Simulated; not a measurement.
# Carriers in ZnBr2, part 2 of 3

How do electrons and holes move in ZnBr2? Find the band edges, their curvature and the transport coefficients against doping.

DFT PBEsol, scalar-relativistic, plane waves, PAW; PAW set soft_1.

So far, gap on the ground-state mesh (eV): step 2 (a first look on a coarse mesh) 3.06; step 3 (relaxing cell and atoms, smearing width 0.02 eV) 3.22; step 4 (relaxing cell and atoms, k-mesh 8×8×4, smearing width 0.02 eV) 3.21.

### Step 5. Tighter thresholds

The runs that follow take small differences, which need a base closer to rest than an ordinary relaxation gives.

input.yaml reads:

```yaml
crystal:
  lattice:
    - [3.2120445141, -1.8587359723, -0.2029031211]
    - [3.2120445141, 1.8587359723, -0.2029031211]
    - [-1.7074832293, 0.0, 6.6740559768]
  atoms:
    - { symbol: Zn, position: [0.0, 0.0, 0.0] }
    - { symbol: Br, position: [0.2593805711, 0.2593805711, 0.7760570691] }
    - { symbol: Br, position: [0.7406194289, 0.7406194289, 0.2239429309] }
kpoints:
  mp_grid: { grid: [8, 8, 4] }
hamiltonian:
  xc: pbesol
  pseudopotentials: { kind: paw, paw: { folder: soft_1 }, xc_functional: pbe }
scf:
  occupations: { method: fixed }
output:
  forces: true
  stress: true
  eigenvalues: true
relax:
  adjacent_minimum: "off"
  f_tol: 0.001
  max_steps: 60
  cell: { stress_tol: 0.01 }
```

Started as:

```sh
dft run input.yaml --threads 4 --pin off --max-ram 10240MiB --backend cpu --events-out ev --progress --plain --runs-dir out
```

Numbers of over 12 decimals in the logs are rounded to 6 here.

Output:

```text
[...]
Crystal: 3 atoms, lattice volume = 78.405 Å³
Basis set: ecut = 420 eV, 1537 PW (Γ), exchange–correlation on 50×50×96 points (8 copies of the dense FFT grid, shifted against one another)
Bands: 17, of which v1, the nominal top of the filled ones, is band 13 counted from 1 (12 counted from 0)
Symmetry: 4 space group operations
[...]
k-points: 78 of 256
[...]
--- Relaxed structure (5 steps of the walk, 5 accepted, 1 SCFs on fresh bases) ---
[...]
cell:  # Å, volume = 78.0980 Å³
    - [3.211125, -1.857682, -0.207111]
    - [3.211125, 1.857682, -0.207111]
    - [-1.716828, -3.8282488689941716e-18, 6.656815]
  atoms:
    - { symbol: Zn, position: [0, 0, 0] }
    - { symbol: Br, position: [0.258567, 0.258567, 0.775250] }
    - { symbol: Br, position: [0.741433, 0.741433, 0.224750] }
[key lines of the parts left out:]
SCF converged after 7 iterations
Free energy (F): -8756.316530 eV
Fermi energy:    3.247337 eV
P = ⅓ Tr σ = -0.0004 GPa (-0.004 kbar)
```

Elapsed: 11 s, on 4 threads of Arm Neoverse V1, shared host; peak memory 0.43 GiB; 41 s of CPU time.

The steps of the relaxation:

```tsv
step	energy less that of the first step (eV)	largest force component (eV/Å)	pressure (GPa)	volume (Å³)
1	0.0000	0.0020	-0.03	78.40
2	0.0000	0.0058	-0.01	78.26
3	-0.0001	0.0005	0.00	78.27
4	-0.0001	0.0003	0.00	78.20
5	-0.0001	0.0003	0.00	78.10
6*	0.0000	0.0003	0.00	78.10
```

Relaxation steps marked * repeat the geometry before them on a plane-wave basis chosen anew for their cell, so energy and pressure can jump there.

The run keeps the 4 symmetry operations that it works with, so distortions that break them were not tested.

```tsv
cell as run	before	after	change
a (Å)	3.717	3.716	-0.0 %
b (Å)	3.717	3.716	-0.0 %
c (Å)	6.889	6.875	-0.2 %
α (°)	105.49	105.65	+0.2 %
β (°)	105.49	105.65	+0.2 %
γ (°)	60.02	60.00	-0.0 %
volume (Å³/atom)	26.13	26.03	-0.4 %
```

Final coordinates:

```xyz
3
Lattice="3.2111 -1.8577 -0.2071 3.2111 1.8577 -0.2071 -1.7168 0.0000 6.6568" Properties=species:S:1:pos:R:3 pbc="T T T"
Zn    0.0000    0.0000    0.0000
Br    0.3296    0.0000    5.0536
Br    4.3758    0.0000    1.1890
```

This step gave:

| Property | Result |
| --- | --- |
| pressure | -4.24e-4 GPa |
| volume per atom | 26.03 Å³/atom |
| gap on the ground-state mesh | 3.202 eV |

The cell shrank by 0.4 % in volume. From the first step to the last the energy fell by 0.000 eV, across changes of basis, and the largest move was 0.006 Å (Br2 and 1 other atom alike).

### Step 6. Bands over the whole zone

A mesh of 14×14×6 points at fixed density shows where the extrema lie and feeds the interpolation.

input.yaml reads:

```yaml
crystal:
  lattice:
    - [3.2111248034, -1.857682072, -0.2071114301]
    - [3.2111248034, 1.857682072, -0.2071114301]
    - [-1.7168275368, 0.0, 6.6568150766]
  atoms:
    - { symbol: Zn, position: [0.0, 0.0, 0.0] }
    - { symbol: Br, position: [0.2585673126, 0.2585673126, 0.7752498159] }
    - { symbol: Br, position: [0.7414326874, 0.7414326874, 0.2247501841] }
kpoints:
  mp_grid: { grid: [8, 8, 4] }
  band_path:
    path:
      - [[0.0, 0.0, 0.0], [-0.34227954, 0.34227954, 0.0]]
      - [[-0.65772046, -0.34227954, 0.0], [-0.5, -0.5, 0.0], [0.0, 0.0, 0.0], [-0.5, -0.5, 0.5], [-0.68463325, -0.31536675, 0.5]]
      - [[-0.31536675, 0.31536675, 0.5], [0.0, 0.0, 0.5], [0.0, 0.0, 0.0]]
      - [[-0.5, 0.0, 0.5], [0.0, 0.0, 0.0], [-0.5, 0.0, 0.0]]
    npoints: 8
hamiltonian:
  xc: pbesol
  pseudopotentials: { kind: paw, paw: { folder: soft_1 }, xc_functional: pbe }
scf:
  occupations: { method: gaussian, width: 0.01 }
  n_extra_bands: 9
output:
  eigenvalues: true
  boltztrap: { nscf_kmesh: [14, 14, 6] }
checkpoint:
  read: start.run
  write: ck
  compress: false
  write_wavefunctions: false
  write_every: 100000
```

Output:

```text
Warning: checkpoint.read: basis.xc_grid differs: saved 2, current 1 (points along each axis for each point of the dense box; where the key is left out runs that use forces, runs that use the stress, dielectric runs by a finite field, finite-displacement phonons, runs of phonons.displacement_patterns under a GGA or a meta-GGA, phonons by method: dfpt, dielectric runs by the response, runs on support functions, runs on [...]
[...]
Crystal: 3 atoms, lattice volume = 78.098 Å³
Basis set: ecut = 420 eV, 1533 PW (Γ)
Bands: 22, of which v1, the nominal top of the filled ones, is band 13 counted from 1 (12 counted from 0)
Symmetry: 4 space group operations
[...]
k-points: 78 of 256
[...]
SCF iter   3: F=-8756.316536 eV  HF=-8756.316536 eV  |F-HF|=1.09e-11  |Δ(HF+E_count)|=  2.29e-10  Δρ=5.56e-7  dr2=1.19e-10  ethr=2.50e-12  ⟨swp⟩=1.0  Hψ=4134  notcnv=0
SCF 1 converged in 3 iterations: F = -8756.316536 eV  dr2 = 1.19e-10
[...]
NSCF: frozen V_eff on 76 k-points
[...]
SCF converged after 3 iterations
Free energy (F): -8756.316536 eV
[...]
Internal energy: -8756.316536 eV  (E = F + TS)
E sigma→0 (E₀):  -8756.316536 eV
Fermi energy:    4.848162 eV
[...]
--- Band table (eV; the first three rows and the last of 78) ---
  k-point 0: bands = [... 9 lower, 2.9117, 2.9118, 3.1720, 3.1721, 6.4609, 8.6454, 11.0866, 11.0884, ... 5 higher]
  k-point 1: bands = [... 9 lower, 2.8851, 2.8856, 3.1961, 3.1966, 6.9884, 8.6572, 11.1327, 11.1342, ... 5 higher]
  k-point 2: bands = [... 9 lower, 2.8622, 2.8629, 3.2167, 3.2174, 7.4995, 8.6467, 11.1813, 11.1826, ... 5 higher]
  k-point 77: bands = [... 9 lower, 1.3441, 1.6015, 2.4490, 2.9383, 6.9293, 9.6629, 11.3414, 11.4666, ... 5 higher]
```

The job ended after 6.4 s (4 threads; peak memory 0.5 GiB; 24 s of CPU time).

The electronic bands at the labelled points (eV, zero at the Fermi level of the run; v1 is the highest filled band, c1 the lowest empty one):

```tsv
point	v4	v3	v2	v1	c1	c2	c3	c4
Γ	-1.94	-1.94	-1.68	-1.68	1.61	3.80	6.24	6.24
halfway	-3.92	-2.67	-2.44	-1.75	3.02	5.22	6.04	7.07
C	-4.48	-4.01	-2.29	-2.27	2.70	5.60	6.23	7.82
jump to C2	-4.48	-4.01	-2.29	-2.27	2.70	5.60	6.23	7.82
halfway	-3.90	-3.38	-2.25	-1.95	2.16	5.08	5.91	6.56
Y2	-3.32	-3.32	-1.88	-1.79	1.60	4.27	5.68	6.62
halfway	-3.13	-2.73	-1.95	-1.69	2.75	4.29	6.20	7.06
Γ	-1.94	-1.94	-1.68	-1.68	1.61	3.80	6.24	6.24
halfway	-3.19	-2.69	-2.07	-1.75	2.80	4.67	6.34	7.13
M2	-3.50	-3.25	-2.40	-1.91	2.08	4.82	6.49	6.62
halfway	-4.01	-3.71	-2.34	-2.25	2.67	6.07	6.48	6.53
D	-4.40	-3.96	-2.28	-2.27	2.68	5.41	6.37	7.80
jump to D2	-4.40	-3.96	-2.28	-2.27	2.68	5.41	6.37	7.80
halfway	-3.42	-2.65	-2.22	-2.12	2.93	5.33	6.26	6.33
A	-1.99	-1.99	-1.63	-1.63	2.65	3.80	6.33	6.33
halfway	-1.96	-1.96	-1.65	-1.65	2.14	3.81	6.29	6.29
Γ	-1.94	-1.94	-1.68	-1.68	1.61	3.80	6.24	6.24
jump to L2	-3.32	-3.32	-1.88	-1.79	1.60	4.27	5.68	6.62
halfway	-3.13	-2.73	-1.95	-1.69	2.75	4.29	6.20	7.06
Γ	-1.94	-1.94	-1.68	-1.68	1.61	3.80	6.24	6.24
halfway	-3.19	-2.69	-2.07	-1.75	2.80	4.67	6.34	7.13
V2	-3.51	-3.25	-2.40	-1.91	2.08	4.81	6.50	6.62
```

The electronic bands as a text plot (rows in eV, shown from -5.3 to 6.2 only; labels by their first letter):

```
    6.0 | +  + +++++ ++ +  + +       ++     +++    ++ +  ++
    5.5 |   + +  ++ +    ++   +        +   +           ++  ++
    5.0 |  +++                  +++++   +++ +                 +++
    4.5 |  +       ++ ++ ++   ++             +      ++ ++  +++
    4.1 | +          +  +  + +                +    +  +  ++
    3.6 |+                  +                  ++++
    3.1 |   ++++                           +++
    2.6 |  +    ++     +++    +++    ++++++   ++     +++    +++
    2.1 | +       ++  +   +      ++++           ++  +   +  +   ++
    1.7 |+          ++     +++                    ++     ++
    1.2 |
    0.7 |
    0.2 |
   -0.3 |
   -0.7 |
   -1.2 |
   -1.7 |*******   *****************        *********************
   -2.2 |****   ****    ********************* *****   ***********
   -2.7 |  * ****       ***   **          ****  *     ***  ***
   -3.1 |   * *    ******     ******     *  ****   ****     *****
   -3.6 |   *  * ***  *  *      ******  * **        *  *      ***
   -4.1 |    **** *     *      *     ***** *          *      *
   -4.6 |     ****     *        **    *****          *        **
   -5.1 |         *****           ****             **           *
         Γ      C|C Y       Γ      M  D|D      A Γ|L     Γ      V
```

The path shows an indirect gap of 3.23 eV (valence top between D2 and A, conduction bottom at Y2). The least direct gap is 3.29 eV.

### Step 7. Locating the extrema

An extremum need not lie on a mesh point. Small steps around each candidate give slope and curvature, and a Newton step moves towards the true extremum.

input.yaml, the sections that differ from step 6:

```yaml
kpoints:
  mp_grid: { grid: [8, 8, 4] }
output:
  eigenvalues: true
  eigenstates:
    kpoints:
      - [0.142857143, 0.142857143, 0.333333333]
      - [0.178974689, 0.178974689, 0.314023091]
      - [0.121962621, 0.163751665, 0.333333333]
      - [0.14052763, 0.14052763, 0.408206731]
      - [0.153621446, 0.183170762, 0.31967893]
      - [0.183170762, 0.153621446, 0.31967893]
      - [0.16674889, 0.16674889, 0.372622417]
      - [0.170043319, 0.170043319, 0.266735443]
      [... 30 more points cut here ...]
# crystal, hamiltonian, scf, checkpoint: as in step 6
```

Output:

```text
[...]
Crystal: 3 atoms, lattice volume = 78.098 Å³
Basis set: ecut = 420 eV, 1533 PW (Γ)
Bands: 22, of which v1, the nominal top of the filled ones, is band 13 counted from 1 (12 counted from 0)
Symmetry: 4 space group operations
[...]
k-points: 78 of 256
[...]
SCF iter   3: F=-8756.316536 eV  HF=-8756.316536 eV  |F-HF|=1.09e-11  |Δ(HF+E_count)|=  2.29e-10  Δρ=5.56e-7  dr2=1.19e-10  ethr=2.50e-12  ⟨swp⟩=1.0  Hψ=4134  notcnv=0
SCF 1 converged in 3 iterations: F = -8756.316536 eV  dr2 = 1.19e-10
[...]
SCF converged after 3 iterations
Free energy (F): -8756.316536 eV
[...]
Internal energy: -8756.316536 eV  (E = F + TS)
E sigma→0 (E₀):  -8756.316536 eV
Fermi energy:    4.848162 eV
[...]
--- Band table (eV; the first three rows and the last of 78) ---
  k-point 0: bands = [... 9 lower, 2.9117, 2.9118, 3.1720, 3.1721, 6.4609, 8.6454, 11.0866, 11.0884, ... 5 higher]
  k-point 1: bands = [... 9 lower, 2.8851, 2.8856, 3.1961, 3.1966, 6.9884, 8.6572, 11.1327, 11.1342, ... 5 higher]
  k-point 2: bands = [... 9 lower, 2.8622, 2.8629, 3.2167, 3.2174, 7.4995, 8.6467, 11.1813, 11.1826, ... 5 higher]
  k-point 77: bands = [... 9 lower, 1.3441, 1.6015, 2.4490, 2.9383, 6.9293, 9.6629, 11.3414, 11.4666, ... 5 higher]
```

Elapsed: 2.3 s, on 4 threads; peak memory 0.41 GiB.

### Step 8. Search between mesh points

input.yaml, the sections that differ from step 7:

```yaml
output:
  eigenvalues: true
  eigenstates:
    kpoints:
      - [0.120489589, 0.120489589, 0.321610227]
      - [0.132528771, 0.132528771, 0.315173479]
      - [0.113524748, 0.12745443, 0.321610227]
      - [0.119713085, 0.119713085, 0.346568026]
      - [0.12407769, 0.133927462, 0.317058759]
      - [0.133927462, 0.12407769, 0.317058759]
      - [0.128453505, 0.128453505, 0.334706588]
      - [0.129551648, 0.129551648, 0.29941093]
      [... 30 more points cut here ...]
# crystal, kpoints, hamiltonian, scf, checkpoint: as in step 7
```

Output:

```text
[...]
Crystal: 3 atoms, lattice volume = 78.098 Å³
Basis set: ecut = 420 eV, 1533 PW (Γ)
Bands: 22, of which v1, the nominal top of the filled ones, is band 13 counted from 1 (12 counted from 0)
Symmetry: 4 space group operations
[...]
k-points: 78 of 256
[...]
--- Band table (eV; the first three rows and the last of 78) ---
  k-point 0: bands = [... 9 lower, 2.9117, 2.9118, 3.1720, 3.1721, 6.4609, 8.6454, 11.0866, 11.0884, ... 5 higher]
  k-point 1: bands = [... 9 lower, 2.8851, 2.8856, 3.1961, 3.1966, 6.9884, 8.6572, 11.1327, 11.1342, ... 5 higher]
  k-point 2: bands = [... 9 lower, 2.8622, 2.8629, 3.2167, 3.2174, 7.4995, 8.6467, 11.1813, 11.1826, ... 5 higher]
  k-point 77: bands = [... 9 lower, 1.3441, 1.6015, 2.4490, 2.9383, 6.9293, 9.6629, 11.3414, 11.4666, ... 5 higher]
[key lines of the parts left out:]
SCF converged after 3 iterations
Free energy (F): -8756.316536 eV
Fermi energy:    4.848162 eV
```

Elapsed: 2.3 s, on 4 threads; peak memory 0.41 GiB.

### Step 9. Effective masses

Central differences along 13 directions give the curvature at each extremum. Two step lengths are used, which the caption names.

input.yaml, the sections that differ from step 8:

```yaml
output:
  eigenvalues: true
  eigenstates:
    kpoints:
      - [-0.5, -0.5, 0.0]
      - [-0.495911469, -0.495911469, -0.002185933]
      - [-0.502365274, -0.497634726, 0.0]
      - [-0.500263702, -0.500263702, 0.00847572]
      - [-0.498781473, -0.49543647, -0.001545688]
      - [-0.49543647, -0.498781473, -0.001545688]
      - [-0.497295438, -0.497295438, 0.004447551]
      - [-0.496922506, -0.496922506, -0.007538927]
      [... 257 more points cut here ...]
# crystal, kpoints, hamiltonian, scf, checkpoint: as in step 8
```

Output:

```text
[...]
Crystal: 3 atoms, lattice volume = 78.098 Å³
Basis set: ecut = 420 eV, 1533 PW (Γ)
Bands: 22, of which v1, the nominal top of the filled ones, is band 13 counted from 1 (12 counted from 0)
Symmetry: 4 space group operations
[...]
k-points: 78 of 256
[...]
SCF iter   3: F=-8756.316536 eV  HF=-8756.316536 eV  |F-HF|=1.09e-11  |Δ(HF+E_count)|=  2.29e-10  Δρ=5.56e-7  dr2=1.19e-10  ethr=2.50e-12  ⟨swp⟩=1.0  Hψ=4134  notcnv=0
SCF 1 converged in 3 iterations: F = -8756.316536 eV  dr2 = 1.19e-10
[...]
SCF converged after 3 iterations
Free energy (F): -8756.316536 eV
[...]
Internal energy: -8756.316536 eV  (E = F + TS)
E sigma→0 (E₀):  -8756.316536 eV
Fermi energy:    4.848162 eV
[...]
--- Band table (eV; the first three rows and the last of 78) ---
  k-point 0: bands = [... 9 lower, 2.9117, 2.9118, 3.1720, 3.1721, 6.4609, 8.6454, 11.0866, 11.0884, ... 5 higher]
  k-point 1: bands = [... 9 lower, 2.8851, 2.8856, 3.1961, 3.1966, 6.9884, 8.6572, 11.1327, 11.1342, ... 5 higher]
  k-point 2: bands = [... 9 lower, 2.8622, 2.8629, 3.2167, 3.2174, 7.4995, 8.6467, 11.1813, 11.1826, ... 5 higher]
  k-point 77: bands = [... 9 lower, 1.3441, 1.6015, 2.4490, 2.9383, 6.9293, 9.6629, 11.3414, 11.4666, ... 5 higher]
```

Elapsed: 5.3 s, on 4 threads; peak memory 0.46 GiB.

Numbers from this step:

```
gap                             : 3.200 eV
least direct gap at the extrema : 3.289 eV
```

Principal masses from central differences at 0.008 and 0.03 1/Å; none where several bands meet, where no mass tensor could be fitted or where the gap at the point is too small for a parabola. Band extrema:

```tsv
band	point	k1	k2	k3	valleys in the zone	degeneracy	E - E_VBM (eV)	direct gap there (eV)	m1 (m_e)	m2 (m_e)	m3 (m_e)	DOS mass of one valley (m_e)	conductivity mass (m_e)	non-parabolicity (1/eV)
conduction	Y_2	-0.5	-0.5	0	1	1	3.2	3.391	0.352	0.559	0.868	0.555	0.519	-
conduction	L_2	0	-0.5	-0.5	2	1	3.2	3.391	0.353	0.56	0.87	0.556	0.52	-
conduction	Γ	0	0	0	1	1	3.212	3.289	0.246	0.246	0.32	0.268	0.267	-
valence	(0.12,0.12,0.31)	0.1222	0.1222	0.3127	2	1	0	4.498	0.379	3.4	6.33	2.01	0.971	-
valence	(0,0.12,-0.44)	0	0.1222	-0.4356	4	1	-4.00e-4	4.5	0.379	3.38	6.38	2.01	0.97	-
```

Cartesian directions of the cell. Directional masses, by row:

```tsv
band	point	branch from the edge	offset from the edge (eV)	m along 100 (m_e)	m along 010 (m_e)	m along 001 (m_e)	m along 110 (m_e)	m along 101 (m_e)	m along 011 (m_e)	m along 111 (m_e)
conduction	Y_2	1	0	0.594	0.352	0.797	0.443	0.584	0.488	0.48
conduction	L_2	1	0	0.398	0.514	0.766	0.587	0.586	0.698	0.768
conduction	Γ	1	0	0.246	0.246	0.32	0.246	0.283	0.278	0.269
valence	(0.12,0.12,0.31)	1	0	3.39	0.378	6.26	0.685	4.11	0.716	0.961
valence	(0,0.12,-0.44)	1	0	0.489	1.14	5.85	2.24	1.03	1.76	3.37
```

The refined gap is 3.200 eV, within a few meV of the value on the ground-state mesh.

(Continued in part 3 of 3.)

[Launcher and loader lines and one remark on files are left out of these logs.]

[Logs are printed without paths, hosts, clocks, repeated set-up lines and the standing remarks that a program may print on its own settings, such as how far it seeks lower states.]

[Hosts, paths, dates, database ids (printed as entryN), source tags and the programs' standing remarks are cut or masked in the printed files.]
